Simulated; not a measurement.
# Monolayer MnGa2S4: surface electronic structure, part 4 of 5

How far below the vacuum do the levels of monolayer MnGa2S4 lie, and where along the normal do they sit?

DFT, PBEsol, plane-wave PAW, default files, scalar-relativistic.

So far, work function, upper face (eV): step 3 (relaxation) 4.01.

### Step 4. Bands by layer (continued)

Regions along c: top from 14.5 to 20.5 Å, middle from 10.1 to 14.1 Å, bottom from 3.7 to 9.6 Å.

States with weight above 0.08 nearest the zero at K of the zone, within the window kept, -8.0 to 3.6 eV (levels that the program groups as degenerate share a row):

| E (eV) | weight, total | weight, top | weight, middle | weight, bottom | spin |
| --- | --- | --- | --- | --- | --- |
| -1.69 | 1.00 | 0.03 | 0.13 | 0.83 | up |
| -1.48 | 1.00 | 0.02 | 0.26 | 0.68 | up |
| -0.84 | 1.00 | 0.00 | 0.01 | 0.99 | up |
| 0.11 | 1.00 | 0.01 | 0.04 | 0.94 | down |
| 0.69 | 1.00 | 0.04 | 0.36 | 0.54 | down |
| 1.14 | 1.00 | 0.13 | 0.11 | 0.73 | down |
| 1.32 | 1.00 | 0.03 | 0.07 | 0.89 | down |
| 1.37 | 1.00 | 0.10 | 0.77 | 0.06 | up |
| 1.85 | 1.00 | 0.68 | 0.29 | 0.02 | up |
| 1.88 | 1.00 | 0.07 | 0.44 | 0.47 | down |

States with weight above 0.08 nearest the zero at Γ of the zone, within the window kept, -8.0 to 3.6 eV (levels that the program groups as degenerate share a row):

```csv
E (eV),"weight, total","weight, top","weight, middle","weight, bottom",spin
-2.14,2.00,0.00,1.16,0.81,up
-0.77,1.00,0.51,0.23,0.26,up
-0.50,1.00,0.79,0.17,0.03,down
-0.07,1.00,0.44,0.22,0.32,up
0.49,1.00,0.18,0.72,0.06,down
0.74,1.00,0.07,0.66,0.24,up
0.96,2.00,0.00,0.08,1.91,down
1.00,2.00,0.00,0.03,1.96,up
1.74,1.00,0.03,0.75,0.18,down
2.02,1.00,0.05,0.85,0.04,up
```

The largest force component on a free atom is 0.081 eV/Å. The relaxation held a dispersion term that this run leaves out, so the two needn't agree; the term doesn't enter the levels. At the Fermi level the DOS is 1.92 states/eV a cell, and on the broadened curves S 3p holds 34 % of the total there.

### Step 5. Before relaxation

The unrelaxed cell shows how much of the result comes from relaxation.

File input.yaml:

```yaml
crystal:
  lattice:
    - [3.744889754, 0.0, 0.0]
    - [-1.872444877, 3.243169661, 0.0]
    - [0.0, 0.0, 24.1236431326]
  atoms:
    - { symbol: S, position: [0.666666667, 0.333333333, 0.689101685] }
    - { symbol: Ga, position: [0.333333333, 0.666666667, 0.650374673] }
    - { symbol: S, position: [0.333333333, 0.666666667, 0.555707385] }
    - { symbol: Ga, position: [0.666666667, 0.333333333, 0.497669562] }
    - { symbol: S, position: [0.0, 0.0, 0.44758083] }
    - { symbol: Mn, position: [0.0, 0.0, 0.346619356], spin: 4.0 }
    - { symbol: S, position: [0.666666667, 0.333333333, 0.310898315] }
magnetization:
  spin_polarized: true
kpoints:
  mp_grid: { grid: [12, 12, 1] }
scf:
  occupations: { method: fermi_dirac, width: 0.05 }
  n_extra_bands: 10
hamiltonian:
  xc: pbesol
  pseudopotentials: { kind: paw }
output:
  forces: true
  write_potential: true
  volumetric_format: []
  efg: { contact_densities: true }
  dos:
    projected: true
    de: 0.05
    e_range: [-30, 12]
    method: { smearing: { sigma: 0.15, scheme: gaussian } }
  eigenstates:
    kpoints:
      - [0.33333333, 0.33333333, 0.0]
      - [0.31666667, 0.31666667, 0.0]
      - [0.3, 0.3, 0.0]
      - [0.28333333, 0.28333333, 0.0]
      - [0.26666667, 0.26666667, 0.0]
      - [0.25, 0.25, 0.0]
      # [... 40 more points ...]
      - [0.36666667, 0.26666667, 0.0]
      - [0.35, 0.3, 0.0]
    e_range: [-8.0, 4.0]
    unfold:
      supercell_matrix: [[1, 0, 0], [0, 1, 0], [0, 0, 1]]
      layers:
        axis: 3
        edges: [0.145086, 0.396959, 0.413939, 0.586061, 0.603041, 0.854913]
efield:
  axis: 3
  dipole_correction: true
```

Run with:

```
$ dft run input.yaml --threads 4 --pin off --max-ram 12288MiB --backend cpu --events-out ev --progress --plain --runs-dir out
```

Numbers of over 12 decimals in the logs are rounded to 6 here.

The log of the run:

```text
[...]
Crystal: 7 atoms, lattice volume = 292.989 Å³
Basis set: ecut = 420 eV, 5769 PW (Γ), exchange–correlation on 54×54×324 points (8 copies of the dense FFT grid, shifted against one another)
Bands: 43, of which v1, the nominal top of the filled ones, is band 33 counted from 1 (32 counted from 0)
Symmetry: 6 space group operations
k-points: 19 of 144 (time reversal used)
[...]
Starting moments: Σ|m| = 4 μB on 1 of 7 sites
[...]
SCF iter   1: F=—  HF=-14899.095201 eV  |F-HF|=—  |Δ(HF+E_count)|=         —  Δρ=2.09e-2 (↑2.09e-2 ↓1.89e-2)  dr2=6.53e0  dr2_m=4.73e-1  M=4.778 μB ∫|m|=4.799 μB  β_m=1.00  ethr=3.10e-3  p=-0.000 e·Å  D=-1.02e-7 V/Å  ΔV_dip=0.00 eV  dr2_dipole=1.98e0  V_vac-E_F(+/−)=5.66/5.66 eV  ⟨swp⟩=9.1  Hψ=7568  notcnv=0  defer=7
[...]
SCF iter  11: F=-14898.264850 eV  HF=-14898.264850 eV  |F-HF|=4.34e-9  |Δ(HF+E_count)|=   7.34e-8  Δρ=1.46e-6 (↑1.33e-6 ↓1.46e-6)  dr2=2.18e-8  dr2_m=3.07e-9  M=4.421 μB ∫|m|=4.545 μB  ethr=1.54e-10  p=0.122 e·Å  D=7.53e-2 V/Å  ΔV_dip=-1.82 eV  dr2_dipole=3.27e-10  V_vac-E_F(+/−)=3.94/5.76 eV  ⟨swp⟩=18.7  Hψ=13913  notcnv=0
SCF 1 converged in 11 iterations: F = -14898.264850 eV  dr2 = 2.18e-8
[...]
SCF converged after 11 iterations
Magnetization: 4.4210 μB (34.7105 up, 30.2895 down)
Absolute magnetization: 4.5420 μB (∫|ρ↑−ρ↓|, with the PAW one-centre terms)
[...]
Per-site moments (μB) at R_I (Å): [(0.00169613, 0.971569), (0.00117353, 0.942034), (0.00475594, 0.942034), (-0.00833605, 1.021700), (0.00648548, 1.004668), (3.754236, 0.960097), (0.057162, 0.960097)]
Free energy (F): -14898.264850 eV
[...]
Internal energy: -14898.251123 eV  (E = F + TS)
E sigma→0 (E₀):  -14898.257986 eV
Entropy (-TS):   -0.013727 eV (-1.961 meV/atom)
Fermi energy:    1.262243 eV
Dipole field:    D = 0.075318 V/Å  (p = 0.121951 e·Å, saw-weighted, corrected)
Work function:   Φ+ = 3.9433 eV   Φ− = 5.7602 eV
[...]
--- Forces (eV/Å), atoms counted from 1 ---
  atom   1  S      0.00000000    -0.00000000    -0.02405482
  atom   2  Ga    -0.00000000     0.00000000    -0.46768457
  atom   3  S     -0.00000000     0.00000000     0.28922354
  atom   4  Ga    -0.00000000     0.00000000    -0.04126208
  atom   5  S      0.00000000    -0.00000000    -0.04027883
  atom   6  Mn     0.00000000    -0.00000000    -0.08943395
  atom   7  S      0.00000000    -0.00000000     0.37345694
  max |Σ_I F_I| component: 3.38e-5 eV/Å
[...]
atom   1  S  V_zz =   -10.279727   η = 0.0000   by run symmetry: allowed
[...]
atom   2  Ga V_zz =    -3.420006   η = 0.0000   by run symmetry: allowed
[...]
atom   3  S  V_zz =    +9.025947   η = 0.0000   by run symmetry: allowed
[...]
atom   4  Ga V_zz =    +1.988556   η = 0.0000   by run symmetry: allowed
[...]
atom   5  S  V_zz =    -3.091739   η = 0.0000   by run symmetry: allowed
[...]
atom   6  Mn V_zz =    +0.695676   η = 0.0000   by run symmetry: allowed
[...]
atom   7  S  V_zz =    -5.394752   η = 0.0000   by run symmetry: allowed
[...]
--- Band table (eV; the first three rows and the last of 38) ---
  k-point 0 ↑: bands = [... 29 lower, -1.0392, -0.8320, -0.8320, 0.3544, 1.0704, 1.9586, 2.1586, 2.1586, ... 6 higher]
  k-point 1 ↑: bands = [... 29 lower, -1.2227, -0.9841, -0.7162, 0.6102, 1.3226, 1.8218, 2.0592, 2.2215, ... 6 higher]
  k-point 2 ↑: bands = [... 29 lower, -1.4106, -1.2690, -0.6490, 0.6943, 1.1974, 1.7942, 1.7971, 2.4260, ... 6 higher]
  k-point 18 ↓: bands = [... 29 lower, -0.8070, 1.5299, 1.9305, 2.4980, 2.5988, 3.0409, 3.1384, 3.3847, ... 6 higher]
```

Wall time 16 s (4 threads of AMD EPYC 9R45, shared host); peak memory 1.2 GiB; 61 s of CPU time.

This step gave:

```
free energy                                    : -14898.2648 eV
energy at zero smearing                        : -14898.2580 eV
smearing term TS                               : 0.01373 eV
Fermi energy                                   : 1.262 eV
magnetization                                  : 4.421 μB
absolute magnetization                         : 4.542 μB
site moments                                   : 0.001696, 0.001174, 0.004756, -0.008336, 0.006485, 3.754, 0.05716 μB
share of occupied states in no projected shell : 0.0059 of the occupied states in the window
DOS at the Fermi level                         : 1.783 states/eV/cell
work function, upper face                      : 3.943 eV
work function, lower face                      : 5.761 eV
```

A(k,E), total, spin up over k along the path and E. Zero: Fermi level.

Ten even steps from '_' (0.06 eV⁻¹) to '@' (5.04 eV⁻¹), each cell a mean:
```
________..----==******++**++++++----::::::::::::....::______
______..::----::::++++==++++++++::..________________________
----::....____........------::..::::--::..________..--::::--
----::::::::..__________________________..--------..__..::--
--------::--====----::......::------::______________::--==--
______....::::::==++**%%%%%%##==++--::----::....::----::____
____________..----++++......==++--==++==--::::::----________
______::--------==::..::--::..::--------==++++++--..________
------::::------::..::------::..::--::::----======----------
::::----::--::______________________::::..________::----::::
++++====--..____..::--======----------==++++====------==++++
------++++************@@@@@@##++==----====++****##**++------
========++**####**##%%######%%####++++==============**++====
%%%%%%##**++====++######%%####**##@@%%####************%%%%%%
****++++****##%%@@@@%%##++##%%@@%%####%%%%##****++++++******
****##**++++##%%@@@@@@######%%@@%%%%##******##%%##**++++****
==------==++**++++::__________..======++**##****####++==--==
======++##**==::..::------------..::::............::==++====
----++++::____::::______________::::..----::::....::--==----
--::..______::..__________________..--______........__..::--
________::::__________________________::::__________________
__..::--..__..::::::::::::::::::::::..__..--::::::::::....__
```
Columns: k along the path (Å⁻¹) from 0 to 2.65; rows upwards: E (eV) from -7.7 to 3.49.

Peaks of A(k,E) at the labelled points: for each region the eleven nearest the zero at most, each over 6 % of that point's highest, and the highest may be left out; weight and spread sum the levels within three half widths or 0.3 eV, so near peaks share levels. Peaks of the spectral function, the first 40 of 129 rows:

```csv
point,weight on,E (eV),A (1/eV),weight near the peak,rms spread of levels (eV)
K,total,-2.18,5.526,2,0.066
K,total,-2.08,5.604,2,0.066
K,total,-1.64,8.222,2,0.008
K,total,-0.86,4.204,1,0
K,total,0.26,4.289,1,0
K,total,0.66,4.44,1,0
K,total,1.28,10.26,3,0.042
K,total,1.6,5.873,4,0.206
K,total,1.8,7.036,3,0.119
K,total,2.12,5.656,4,0.198
K,total,2.36,8.211,3,0.11
K,top,-6.38,7.226,1.815,0.002
K,top,-5.78,1.748,0.402,0.01
K,top,-5.46,0.568,0.161,0.089
K,top,-5.28,0.511,0.161,0.089
K,top,-4.74,1.706,0.459,0.03
K,top,-3.74,5.266,1.814,0.075
K,top,1.24,1.616,0.386,0.028
K,top,1.6,2.935,1.174,0.147
K,top,1.88,2.121,1.149,0.139
K,top,2.36,5.495,1.449,0.022
K,middle,-4.22,0.668,0.079,0
K,middle,-3.7,4.641,1.748,0.092
K,middle,-3.54,3.847,2.413,0.152
K,middle,-3.4,3.224,1.876,0.135
K,middle,-2.82,2.755,0.671,0.018
K,middle,-1.64,1.545,0.378,0.007
K,middle,0.66,1.642,0.39,0
K,middle,1.26,3.813,0.975,0.021
K,middle,1.6,1.717,0.936,0.146
K,middle,1.78,2.185,0.874,0.111
K,middle,2.36,1.402,0.368,0.055
K,bottom,-3.32,4.192,1.264,0.078
K,bottom,-2.9,4.596,1.164,0.03
K,bottom,-2.18,5.117,1.902,0.066
K,bottom,-2.08,5.152,1.902,0.066
K,bottom,-1.64,6.287,1.531,0.008
K,bottom,-0.86,4.061,0.984,0
K,bottom,0.26,3.837,0.928,0
K,bottom,0.66,2.27,0.499,0
```

Simulated valence spectra by photon energy, shown to 13 eV, since a deeper line would dwarf them at some energies; the 100 % can be that line's tail at the edge; this run's widths, added to any smearing of the DOS itself: Gaussian 0.2 eV, Lorentzian 0.1 eV plus 0.03 an eV of depth. Intensity against binding energy, zero at the Fermi level; values in % of the maximum within 13 eV:

```csv
binding energy (eV),21.2 eV,60 eV,250 eV,1486.7 eV,5414.7 eV
-1.0,0.698,1.16,1.63,1.06,0.530
-0.5,1.13,1.70,2.23,1.53,0.852
0.0,8.70,11.5,12.5,11.6,9.98
0.5,20.9,26.8,28.6,20.3,11.6
1.0,13.5,17.8,19.0,12.2,5.68
1.5,13.5,19.1,19.8,11.5,4.67
2.0,48.5,51.9,56.0,36.2,13.9
2.5,68.7,84.5,86.9,51.9,19.4
3.0,82.0,83.7,87.8,59.0,23.4
3.5,73.3,72.5,74.8,53.3,23.7
4.0,97.1,96.0,96.3,70.9,33.1
4.5,73.0,70.5,71.0,54.4,26.7
5.0,56.4,50.9,51.9,43.8,24.1
5.5,40.6,35.7,37.1,35.0,22.7
6.0,33.5,28.9,30.9,31.1,21.5
6.5,13.6,14.0,15.7,17.2,15.1
7.0,9.78,11.2,13.6,17.4,18.8
7.5,18.0,19.9,23.7,34.9,41.4
8.0,14.8,18.6,21.0,29.2,34.0
8.5,15.1,19.9,21.2,27.5,31.8
9.0,4.58,7.66,10.1,10.4,10.3
9.5,1.44,4.39,7.52,5.98,4.48
10.0,0.832,4.24,7.99,5.96,4.00
10.5,0.579,4.72,9.26,7.01,4.71
11.0,0.440,5.69,11.4,9.34,6.80
11.5,-,7.65,15.3,15.5,13.3
12.0,-,13.7,26.6,42.6,46.1
12.5,-,23.3,43.8,74.0,80.7
```

The planar mean, electrostatic potential oscillates, so the rows of the table below give means over windows of 1 Å about each position, cut where the curve ends. Its maxima inside the range that stand out by 2 % of the span (Å: eV): 2.7: 5.76, 9.7: 2.66, 12.7: -4.50, 14.4: 1.49. Its minima: 8.0: -10.7, 11.2: -6.79, 13.3: -5.52, 16.2: -10.3.

From the Fermi level. The planar mean, electrostatic potential by z; means over each step:

| z (Å) | planar mean, electrostatic potential (eV) |
| --- | --- |
| 0 | 5.04 |
| 1 | 5.57 |
| 2 | 5.76 |
| 3 | 5.76 |
| 4 | 5.76 |
| 5 | 5.74 |
| 6 | 5.19 |
| 7 | -1.55 |
| 8 | -9.29 |
| 9 | -2.12 |
| 10 | 0.273 |
| 11 | -6.09 |
| 12 | -5.27 |
| 13 | -5.08 |
| 14 | -1.62 |
| 15 | -1.98 |
| 16 | -8.55 |
| 17 | -4.63 |
| 18 | 3.07 |
| 19 | 3.90 |
| 20 | 3.94 |
| 21 | 3.94 |
| 22 | 3.94 |
| 23 | 4.07 |

Spectra as before, but with a recipe of its own (widths, and in some runs the light), which changes peak heights and what is resolved: Gaussian 0.2 eV, Lorentzian 0.1 eV plus 0.03 times the binding energy, unpolarised light, analyser at 54.7°, emission 0° from the normal, Fermi edge at 77 K; some photon energies differ too.

Levels are drawn here with a half width of 0.08 eV, so heights of A(k,E) don't compare between steps with other widths.

Side by side:

```csv
quantity,this run,base run,difference
"work function, upper face (eV)",3.9431,4.0052,-0.0621
"work function, lower face (eV)",5.7606,5.6323,0.128
DOS at the Fermi level (states/eV/cell),1.7834,1.9224,-0.139
```

The two runs differ clearly in the work function, lower face: 5.76 eV against 5.63 eV.

[end of part 4 of 5]

[Logs are printed without paths, hosts, clocks, repeated set-up lines and the standing remarks that a program may print on its own settings, such as how far it seeks lower states.]

[Hosts, paths, dates, database ids (printed as entryN), source tags and the programs' standing remarks are cut or masked in the printed files.]

[Maps of the electrostatic potential energy from the program leave out the sawtooth potential of an applied field or a dipole correction, so their vacuum need not be flat; work functions include it.]
